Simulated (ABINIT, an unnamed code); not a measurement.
# TaAlO4 (Cmmm): one start, several treatments of the self-energy

Aim: compare treatments of exchange, screening and correlation for the gap of TaAlO4 (Cmmm).

Main program and level: ABINIT 10.8.3; LDA and many-body steps on it, plane waves.

### 1. The structure

It takes space group Cmmm (No. 65, orthorhombic). The conventional cell has a = 6.449 Å, b = 6.560 Å, c = 3.014 Å, α = 90.00°, β = 90.00°, γ = 90.00°. Nearest to Ta lie 6 O at 1.99 to 2.00 Å. Nearest to Al lie 6 O at 1.95 to 1.96 Å. Nearest to O lie 2 Al at 1.95 Å and 1 Ta at 1.99 Å. O has 1 Al at 1.96 Å and 2 Ta at 2.00 Å nearest. Farther neighbours and most contacts between anions are not listed.

The cell and positions are those that the Materials Project relaxed with its own functionals (PBE, PBE+U or r2SCAN), kept fixed. Spin-orbit coupling is left out unless a step names it.

### 2. Empty states on the mesh, 2×2×4 mesh, 131 bands

This step: ABINIT 10.8.3; DFT, LDA, plane waves, norm-conserving pseudopotentials.

The sums over transitions need many empty states on a uniform mesh; this step solves for them.

run.abi reads:

```
acell 3*1.0 Angstrom
rprim 
  3.224356000000 -3.279989000000 0.000000000000
  3.224356000000 3.279989000000 0.000000000000
  0.000000000000 0.000000000000 3.013948000000
ntypat 3
znucl 73 13 8
natom 6
typat 1 2 3 3 3 3
xred 
  0.000000000000 0.000000000000 0.000000000000
  0.500000000000 0.500000000000 0.500000000000
  0.691802000000 0.691802000000 0.000000000000
  0.798437000000 0.201563000000 0.500000000000
  0.201563000000 0.798437000000 0.500000000000
  0.308198000000 0.308198000000 0.000000000000
pp_dirpath "pseudos"
pseudos "Ta.upf, Al.upf, O.upf"
ecut 36
ngkpt 2 2 4
nshiftk 1
shiftk 0 0 0
kptopt 1
chksymbreak 0
irdden 1
istwfk *1
nband 131
prtvol 0
optdriver 6
gwr_task "HDIAGO"
paral_kgb 0
occopt 1
indata_prefix "in"
outdata_prefix "out"
tmpdata_prefix "tmp"
```

Launch:

```bash
$ OMP_NUM_THREADS=1 mpirun -n 4 abinit run.abi > log
```

What it wrote:

```text
.Version 10.8.3 of ABINIT. v10.8.2 released Aug 2026.

 Symmetries : space group Cm m m (# 65); Bravais oC (1-face-center ortho.)
[... echo of the input left out ...]
== DATASET  1 ==================================================================
-   mpi_nproc: 4, omp_nthreads: 1 (-1 if OMP is not activated)

--- !DatasetInfo
iteration_state: {dtset: 1, }
dimensions: {natom: 6, nkpt: 9, mband: 131, nsppol: 1, nspinor: 1, nspden: 1, mpw: 4468, }
cutoff_energies: {ecut:  36.0, pawecutdg:  -1.0, }
[...]
Direct band gap semiconductor
 Fundamental gap:     1.715 (eV)
   VBM:     5.606 (eV) at k: [ 0.0000E+00,  0.0000E+00,  0.0000E+00]
   CBM:     7.321 (eV) at k: [ 0.0000E+00,  0.0000E+00,  0.0000E+00]
 Direct gap:         1.715 (eV) at k: [ 0.0000E+00,  0.0000E+00,  0.0000E+00]

== END DATASET(S) ==============================================================
================================================================================

 -outvars: echo values of variables after computation  --------
           etotal      0.0000000000E+00
            nband         131
             nkpt           9
          spgroup          65
 [... the other variables as echoed above ...]

 Calculation completed.
```

The job ended after 2.2 min (4 MPI ranks of Intel Xeon Platinum 8488C (Sapphire Rapids), shared host; peak memory 4.5 GiB).

This step gave:

```yaml
gap: 1.715 eV
k_of_the_valence_top: 0, 0, 0
k_of_the_conduction_bottom: 0, 0, 0
least_direct_gap: 1.715 eV
k_points_computed: 9
lowest_point_of_the_top_converged_band_above_the_valence_top: 69.2128 eV
```

On this mesh the gap is 1.715 eV.

The density comes from a self-consistent run that is not shown.

### 3. Screening, 2×2×4 mesh, 62 bands, screening to 114.3 eV

The RPA dielectric matrix is built and inverted for each q.

This step: RPA screening on LDA, plane waves, norm-conserving pseudopotentials.

run.abi, as its differences from that of step 2:

```diff
@@ -24,10 +24,11 @@
 chksymbreak 0
-irdden 1
 istwfk *1
-nband 131
-prtvol 0
-optdriver 6
-gwr_task "HDIAGO"
-paral_kgb 0
 occopt 1
+irdwfk 1
+optdriver 3
+nband 62
+ecuteps 4.2
+inclvkb 2
+awtr 1
+symchi 1
 indata_prefix "in"
```

What it wrote:

```text
.Version 10.8.3 of ABINIT. v10.8.2 released Aug 2026.

 Symmetries : space group Cm m m (# 65); Bravais oC (1-face-center ortho.)
[... echo of the input left out ...]
== DATASET  1 ==================================================================
-   mpi_nproc: 4, omp_nthreads: 1 (-1 if OMP is not activated)

--- !DatasetInfo
iteration_state: {dtset: 1, }
dimensions: {natom: 6, nkpt: 9, mband: 62, nsppol: 1, nspinor: 1, nspden: 1, mpw: 4468, }
cutoff_energies: {ecut:  36.0, pawecutdg:  -1.0, }
electrons: {nelect:   4.00000000E+01, charge:   0.00000000E+00, occopt:   1.00000000E+00, tsmear:   1.00000000E-02, }

 SCREENING: Calculation of the susceptibility and dielectric matrices

 Based on a program developped by R.W. Godby, V. Olevano, G. Onida, and L. Reining.
 Incorporated in ABINIT by V. Olevano, G.-M. Rignanese, and M. Torrent.
.Using double precision arithmetic ; gwpc =  8

[... cell and pseudopotentials left out ...]
--------------------------------------------------------------------------------

 ==== K-mesh for the wavefunctions ====
 Number of points in the irreducible wedge :     9
[... list of points left out ...]
 Together with  8 symmetry operations and time-reversal symmetry
 yields    16 points in the full Brillouin Zone.

 ==== Q-mesh for the screening function ====
 Number of points in the irreducible wedge :     9
[... list of points left out ...]
 Together with  8 symmetry operations and time-reversal symmetry
 yields    16 points in the full Brillouin Zone.

 setmesh: FFT mesh size selected  =    32x   32x   24
          total number of points  =        24576

 vcoul_init : cutoff-mode = AUXILIARY_FUNCTION
 q-points for optical limit:   1
     1)      0.000010    0.000020    0.000030

- screening: taking advantage of time-reversal symmetry
- Maximum band index for partially occupied states nbvw = 20
- Remaining bands to be divided among processors   nbcw = 42
- Number of bands treated by each node ~10

 Number of electrons calculated from density =   40.0000; Expected =   40.0000
 average of density, n =  0.092978
 r_s =    1.3693
 omega_plasma =   29.4135 [eV]

 calculating chi0 at frequencies [eV] :
  1    0.000000E+00    0.000000E+00
  2    0.000000E+00    2.941350E+01

--------------------------------------------------------------------------------
  q-point number  1        q = ( 0.000000, 0.000000, 0.000000) [r.l.u.]
--------------------------------------------------------------------------------
[... chi0 elements left out ...]
 For q-point:  0.000010 0.000020 0.000030
  dielectric constant =   5.4632
  dielectric constant without local fields =   5.8556

  Average fulfillment of the sum rule on Im[epsilon] for q-point    1 :     43.72  [%]
[... wings left out ...]
  q-point number  2        q = ( 0.500000, 0.000000, 0.000000) [r.l.u.]
--------------------------------------------------------------------------------
[... chi0 elements left out ...]
  Average fulfillment of the sum rule on Im[epsilon] for q-point    2 :     56.78  [%]

 [... 7 further q-points ...]
```

Run time: 23 s. Hardware: 4 MPI ranks; peak memory 0.97 GiB.

Numbers from this step:

| Property | Result |
| --- | --- |
| ε∞ with local fields, on this mesh, along the program's q direction | 5.463 |
| the same without local fields | 5.856 |
| plasma frequency | 29.41 eV |
| plane waves in the screening matrix | 181 |

Local fields lower ε∞ by 7 %. On a Γ-centred mesh this coarse the value itself is usually too large, while a short band sum pulls it down.

### 4. G0W0, Godby-Needs plasmon pole

The self-energy is evaluated for the states that the input lists, and the levels follow from it, in one-shot runs by the linearised quasiparticle equation.

This step: G0W0 on LDA, plane waves, norm-conserving pseudopotentials.

run.abi, as its differences from that of step 3:

```diff
@@ -27,8 +27,15 @@
 irdwfk 1
-optdriver 3
+optdriver 4
 nband 62
+gwcalctyp 0
+ecutsigx 36
+symsigma 1
+nkptgw 1
+kptgw 
+  0.0000000000 0.0000000000 0.0000000000
+bdgw 
+  19 22
 ecuteps 4.2
-inclvkb 2
-awtr 1
-symchi 1
+irdscr 1
+ppmodel 1
 indata_prefix "in"
```

What it wrote:

```text
.Version 10.8.3 of ABINIT. v10.8.2 released Aug 2026.

 Symmetries : space group Cm m m (# 65); Bravais oC (1-face-center ortho.)
[... echo of the input left out ...]
== DATASET  1 ==================================================================
-   mpi_nproc: 4, omp_nthreads: 1 (-1 if OMP is not activated)

--- !DatasetInfo
iteration_state: {dtset: 1, }
dimensions: {natom: 6, nkpt: 9, mband: 62, nsppol: 1, nspinor: 1, nspden: 1, mpw: 4468, }
cutoff_energies: {ecut:  36.0, pawecutdg:  -1.0, }
electrons: {nelect:   4.00000000E+01, charge:   0.00000000E+00, occopt:   1.00000000E+00, tsmear:   1.00000000E-02, }

 SIGMA: Calculation of the GW corrections

 Based on a program developped by R.W. Godby, V. Olevano, G. Onida, and L. Reining.
 Incorporated in ABINIT by V. Olevano, G.-M. Rignanese, and M. Torrent.
.Using double precision arithmetic ; gwpc =  8

[... cell and pseudopotentials left out ...]
--------------------------------------------------------------------------------

 ==== K-mesh for the wavefunctions ====
 Number of points in the irreducible wedge :     9
[... list of points left out ...]
 Together with  8 symmetry operations and time-reversal symmetry
 yields    16 points in the full Brillouin Zone.

 ==== Q-mesh for screening function ====
 Number of points in the irreducible wedge :     9
[... list of points left out ...]
 Together with  8 symmetry operations and time-reversal symmetry
 yields    16 points in the full Brillouin Zone.

 vcoul_init : cutoff-mode = AUXILIARY_FUNCTION
 q-points for optical limit:   1
     1)      0.000010    0.000020    0.000030
 setmesh: FFT mesh size selected  =    48x   48x   32
          total number of points  =        73728

 Number of electrons calculated from density =   40.0000; Expected =   40.0000
 average of density, n =  0.092978
 r_s =    1.3693
 omega_plasma =   29.4135 [eV]

 === KS Band Gaps ===
  >>>> For spin  1
   Minimum direct gap =   1.7152 [eV], located at k-point      :   0.0000  0.0000  0.0000
   Fundamental gap    =   1.7152 [eV], Top of valence bands at :   0.0000  0.0000  0.0000
                                       Bottom of conduction at :   0.0000  0.0000  0.0000
 SIGMA fundamental parameters:
 PLASMON POLE MODEL  1
 number of plane-waves for SigmaX                 4431
 number of plane-waves for SigmaC and W            181
 number of plane-waves for wavefunctions          4431
 number of bands                                    62
 number of independent spin polarizations            1
 number of spinorial components                      1
 number of k-points in IBZ                           9
 number of q-points in IBZ                           9
 number of symmetry operations                       8
 number of k-points in BZ                           16
 number of q-points in BZ                           16
 number of frequencies for dSigma/dE                 9
 frequency step for dSigma/dE [eV]                0.25
 number of omega for Sigma on real axis              0
 max omega for Sigma on real axis  [eV]           0.00
 zcut for avoiding poles [eV]                     0.10

 EPSILON^-1 parameters (SCR file):
 dimension of the eps^-1 matrix on file            181
 dimension of the eps^-1 matrix used               181
 number of plane-waves for wavefunctions          4431
 number of bands                                    62
 number of q-points in IBZ                           9
 number of frequencies                               2
 number of real frequencies                          1
 number of imag frequencies                          1

 matrix elements of self-energy operator (all in [eV])

 Perturbative Calculation

--- !SelfEnergy_ee
iteration_state: {dtset: 1, }
kpoint     : [   0.000,    0.000,    0.000, ]
spin       : 1
KS_gap     :    1.715
QP_gap     :    3.635
Delta_QP_KS:    1.920
data: !SigmaeeData |
     Band     E0 <VxcDFT>   SigX SigC(E0)      Z dSigC/dE  Sig(E)    E-E0       E
       19   5.090 -20.555 -25.782   5.113   0.792  -0.263 -20.645  -0.090   4.999
       20   5.606 -20.128 -25.365   5.259   0.783  -0.277 -20.111   0.017   5.623
       21   7.321 -15.462  -9.539  -3.584   0.828  -0.208 -13.525   1.937   9.258
       22   9.624 -17.052 -10.495  -3.846   0.819  -0.221 -14.832   2.219  11.843

== END DATASET(S) ==============================================================
================================================================================

 -outvars: echo values of variables after computation  --------
           etotal      0.0000000000E+00
            nband          62
             nkpt           9
          spgroup          65
 [... the other variables as echoed above ...]

 Calculation completed.
```

The job ended after 3.9 s (4 MPI ranks; peak memory 0.66 GiB; 15 s of CPU time).

This step gave:

| Item | Value |
| --- | --- |
| G0W0 gap on the points computed | 3.635 eV |
| starting gap on the mesh | 1.715 eV |
| k of the valence top | 0, 0, 0 |
| k of the conduction bottom | 0, 0, 0 |
| Z at the valence top | 0.783 |
| Z at the conduction bottom | 0.828 |
| least direct G0W0 gap on the computed points | 3.635 eV |

The gap on the mesh goes from 1.72 eV to 3.63 eV, a correction of +1.92 eV.

### 5. G0W0, von der Linden-Horsch plasmon pole

run.abi, as its differences from that of step 4:

```diff
@@ -39,3 +39,3 @@
 irdscr 1
-ppmodel 1
+ppmodel 3
 indata_prefix "in"
```

What it wrote:

```text
.Version 10.8.3 of ABINIT. v10.8.2 released Aug 2026.

 Symmetries : space group Cm m m (# 65); Bravais oC (1-face-center ortho.)
[... echo of the input left out ...]
== DATASET  1 ==================================================================
-   mpi_nproc: 4, omp_nthreads: 1 (-1 if OMP is not activated)

--- !DatasetInfo
iteration_state: {dtset: 1, }
dimensions: {natom: 6, nkpt: 9, mband: 62, nsppol: 1, nspinor: 1, nspden: 1, mpw: 4468, }
cutoff_energies: {ecut:  36.0, pawecutdg:  -1.0, }
electrons: {nelect:   4.00000000E+01, charge:   0.00000000E+00, occopt:   1.00000000E+00, tsmear:   1.00000000E-02, }

 SIGMA: Calculation of the GW corrections

 Based on a program developped by R.W. Godby, V. Olevano, G. Onida, and L. Reining.
 Incorporated in ABINIT by V. Olevano, G.-M. Rignanese, and M. Torrent.
.Using double precision arithmetic ; gwpc =  8

[... cell and pseudopotentials left out ...]
--------------------------------------------------------------------------------

 ==== K-mesh for the wavefunctions ====
 Number of points in the irreducible wedge :     9
[... list of points left out ...]
 Together with  8 symmetry operations and time-reversal symmetry
 yields    16 points in the full Brillouin Zone.

 ==== Q-mesh for screening function ====
 Number of points in the irreducible wedge :     9
[... list of points left out ...]
 Together with  8 symmetry operations and time-reversal symmetry
 yields    16 points in the full Brillouin Zone.

 vcoul_init : cutoff-mode = AUXILIARY_FUNCTION
 q-points for optical limit:   1
     1)      0.000010    0.000020    0.000030
 setmesh: FFT mesh size selected  =    48x   48x   32
          total number of points  =        73728

 Number of electrons calculated from density =   40.0000; Expected =   40.0000
[...]
number of k-points in IBZ                           9
 number of q-points in IBZ                           9
 number of symmetry operations                       8
 number of k-points in BZ                           16
 number of q-points in BZ                           16
 number of frequencies for dSigma/dE                 9
 frequency step for dSigma/dE [eV]                0.25
 number of omega for Sigma on real axis              0
 max omega for Sigma on real axis  [eV]           0.00
 zcut for avoiding poles [eV]                     0.10

 EPSILON^-1 parameters (SCR file):
 dimension of the eps^-1 matrix on file            181
 dimension of the eps^-1 matrix used               181
 number of plane-waves for wavefunctions          4431
 number of bands                                    62
 number of q-points in IBZ                           9
 number of frequencies                               2
 number of real frequencies                          1
 number of imag frequencies                          1

 matrix elements of self-energy operator (all in [eV])

 Perturbative Calculation

--- !SelfEnergy_ee
iteration_state: {dtset: 1, }
kpoint     : [   0.000,    0.000,    0.000, ]
spin       : 1
KS_gap     :    1.715
QP_gap     :    3.654
Delta_QP_KS:    1.939
data: !SigmaeeData |
     Band     E0 <VxcDFT>   SigX SigC(E0)      Z dSigC/dE  Sig(E)    E-E0       E
       19   5.090 -20.555 -25.782   5.114   0.849  -0.178 -20.650  -0.095   4.994
       20   5.606 -20.128 -25.365   5.255   0.844  -0.184 -20.113   0.015   5.621
       21   7.321 -15.462  -9.539  -3.700   0.879  -0.138 -13.508   1.954   9.275
       22   9.624 -17.052 -10.495  -3.832   0.875  -0.143 -14.667   2.385  12.008

== END DATASET(S) ==============================================================
================================================================================

 -outvars: echo values of variables after computation  --------
           etotal      0.0000000000E+00
            nband          62
             nkpt           9
          spgroup          65
 [... the other variables as echoed above ...]

 Calculation completed.
```

The job ended after 3.7 s (4 MPI ranks; peak memory 0.67 GiB).

Numbers from this step:

* G0W0 gap on the points computed: 3.654 eV
* starting gap on the mesh: 1.715 eV
* k of the valence top: 0, 0, 0
* k of the conduction bottom: 0, 0, 0
* Z at the valence top: 0.844
* Z at the conduction bottom: 0.879
* least direct G0W0 gap on the computed points: 3.654 eV

Against G0W0 in ABINIT (2×2×4 mesh, 62 bands, screening to 114.3 eV, Godby-Needs plasmon pole), the gap moves by +0.019 eV.

### 6. G0W0, Engel-Farid plasmon pole

run.abi, as its differences from that of step 5:

```diff
@@ -39,3 +39,3 @@
 irdscr 1
-ppmodel 3
+ppmodel 4
 indata_prefix "in"
```

What it wrote:

```text
.Version 10.8.3 of ABINIT. v10.8.2 released Aug 2026.

 Symmetries : space group Cm m m (# 65); Bravais oC (1-face-center ortho.)
[... echo of the input left out ...]
== DATASET  1 ==================================================================
-   mpi_nproc: 4, omp_nthreads: 1 (-1 if OMP is not activated)

--- !DatasetInfo
iteration_state: {dtset: 1, }
dimensions: {natom: 6, nkpt: 9, mband: 62, nsppol: 1, nspinor: 1, nspden: 1, mpw: 4468, }
cutoff_energies: {ecut:  36.0, pawecutdg:  -1.0, }
[...]
20   5.606 -20.128 -25.365   5.281   0.801  -0.248 -20.093   0.035   5.641
       21   7.321 -15.462  -9.539  -3.612   0.846  -0.183 -13.507   1.955   9.276
       22   9.624 -17.052 -10.495  -3.798   0.840  -0.191 -14.735   2.317  11.941

== END DATASET(S) ==============================================================
================================================================================

 -outvars: echo values of variables after computation  --------
           etotal      0.0000000000E+00
            nband          62
             nkpt           9
          spgroup          65
 [... the other variables as echoed above ...]

 Calculation completed.
```

Wall time 3.8 s (4 MPI ranks); peak memory 0.68 GiB.

This step gave:

| Quantity | Value |
| --- | --- |
| G0W0 gap on the points computed | 3.635 eV |
| starting gap on the mesh | 1.715 eV |
| k of the valence top | 0, 0, 0 |
| k of the conduction bottom | 0, 0, 0 |
| least direct G0W0 gap on the computed points | 3.635 eV |

Against G0W0 in ABINIT (2×2×4 mesh, 62 bands, screening to 114.3 eV, Godby-Needs plasmon pole), the gap moves by +0.000 eV.

(Part 1 of 2 ends here.)

[Paths, hosts, dates, memory and timing lines, banners, echoed tables and standing remarks are left out of the program output.]

[Logs are printed without paths, hosts, clocks, repeated set-up lines and the standing remarks that a program may print on its own settings, such as how far it seeks lower states.]

[Runs of the session that timed out or met a known fault of the program may be left out.]

[Hosts, paths, dates, database ids (printed as entryN), source tags and the programs' standing remarks are cut or masked in the printed files.]

[G0W0 gaps are taken among the corrected bands and points alone; a level outside them can change the order at an edge.]

[Where the unnamed code stands beside ABINIT at settings called matched, ABINIT's density can come from a denser mesh and the files from another edition; pairs whose starting gaps differed by over 0.03 eV were left out, so agreement reads better than it is.]
